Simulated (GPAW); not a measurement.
```json
{"subject": "Optical response of BeS", "lattice_ang": [[0.0, 2.425, 2.425], [2.425, -0.0, 2.425], [2.425, 2.425, -0.0]], "atoms": [["S", 0.75, 0.75, 0.75], ["Be", 0.0, 0.0, 0.0]], "method": "DFT, LDA, plane-wave PAW (GPAW data sets), scalar-relativistic, RPA, optical limit (and 2 further levels or steps)", "program": "GPAW 26.7.0", "settings_of_one_run": "response mesh 14×14×14, line width 0.1 eV, local field cutoff 50 eV, cutoff 400 eV, RPA kernel", "cost": "3 runs, 26 s in all on 1 thread of Arm Neoverse V1, shared host (the runs of this entry)", "notes": "The database entry behind the starting cell differs from later determinations by our own check (0.1 to 0.3 % short, probably kX units). Excitons and phonon-assisted transitions are missing; LDA gaps are as a rule too small, which pulls the onset down and ε∞ up. Distinct maxima of Im ε, read by a parabola through the highest points, lie at 6.82 eV (16), 7.97 eV (8.6), 8.66 eV (7.1) and 9.06 eV (7.1).", "results": {"electronic_dielectric_constant_eps_infinity_mean_over_x_y_and_z_by_symmetry_where_fewer_were_run_rpa": "5.12", "main_peak_of_im_epsilon_first_axis": "6.82 eV", "centre_of_weight_of_the_strongest_loss_peak_in_the_window_first_axis": "21.2 eV"}}
```

[Machine, clock and banner lines and Python warnings are left out of the logs.]

[Logs are printed without paths, hosts, clocks, repeated set-up lines and the standing remarks that a program may print on its own settings, such as how far it seeks lower states.]

[Hosts, paths, dates, database ids (printed as entryN), source tags and the programs' standing remarks are cut or masked in the printed files.]
